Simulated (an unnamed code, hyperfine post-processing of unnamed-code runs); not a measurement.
# A contact shift by hand: 23Na in NaGdSe2

A spin-polarised calculation (DFT, PBEsol+U, plane-wave PAW, default files (PAW set soft_2), collinear spin, scalar-relativistic; the unnamed code) with all Gd moments parallel (S = 3.5 each) puts a spin density ρ↑ − ρ↓ of -0.03729 e/Å³, counted along the moments, at one Na nucleus (12 Gd through links of 90° (12) and 176° (6)). Take g = 2, spin-only moments and Θ = 0 K (a pure Curie law); γ/2π of 23Na is 11.2688 MHz/T.

**Task.** Find the contact field, the hyperfine constant and the contact shift at 340 K and 380 K, supposing that the crystal is a paramagnet with these local moments at both.

1. A spin density ρ_s carries a moment density μB ρ_s, and the contact field is B_c = (2μ₀/3) μB ρ_s. For 1 e/Å³ that is 7.769 T, so B_c = -0.2897 T.

2. With H = A S·I summed over the ions, A = γB_c/(2πS) = 11.2688 × −0.2897 / 3.5 = -0.933 MHz.

3. In a field B0 the paramagnet reaches only a fraction of saturation, M/M_sat = g μB (S + 1) B0 / [3 k_B (T − Θ)]. At 340 K this is 5.9269e-03 per tesla, or 4.18 % at 7.05 T.

4. The shift is that fraction of B_c over B0, so B0 drops out: δ = -0.2897 × 5.9269e-03 × 10⁶ = -1720 ppm at 340 K.

5. At 380 K it scales by (340 − Θ)/(380 − Θ) = 0.895, to -1540 ppm.

6. The sign says that the spin at the nucleus is opposite to the Gd moments, as where spin polarisation outweighs delocalisation. Over this level and the 2 others of the session's ladder with the same moment and an open gap (any hybrids aside), the field runs from -0.354 to -0.290 T. Orbital and pseudocontact parts are not included.

Run time: 46 s on 4 threads of Arm Neoverse V2, shared host (unnamed code, SCF and fields at the nuclei, PBEsol+U, spin-polarised, NaGdSe2, 8 atoms, k-mesh 6×6×6, cutoff 420 eV).

[Hosts, paths, dates, database ids (printed as entryN), source tags and the programs' standing remarks are cut or masked in the printed files.]
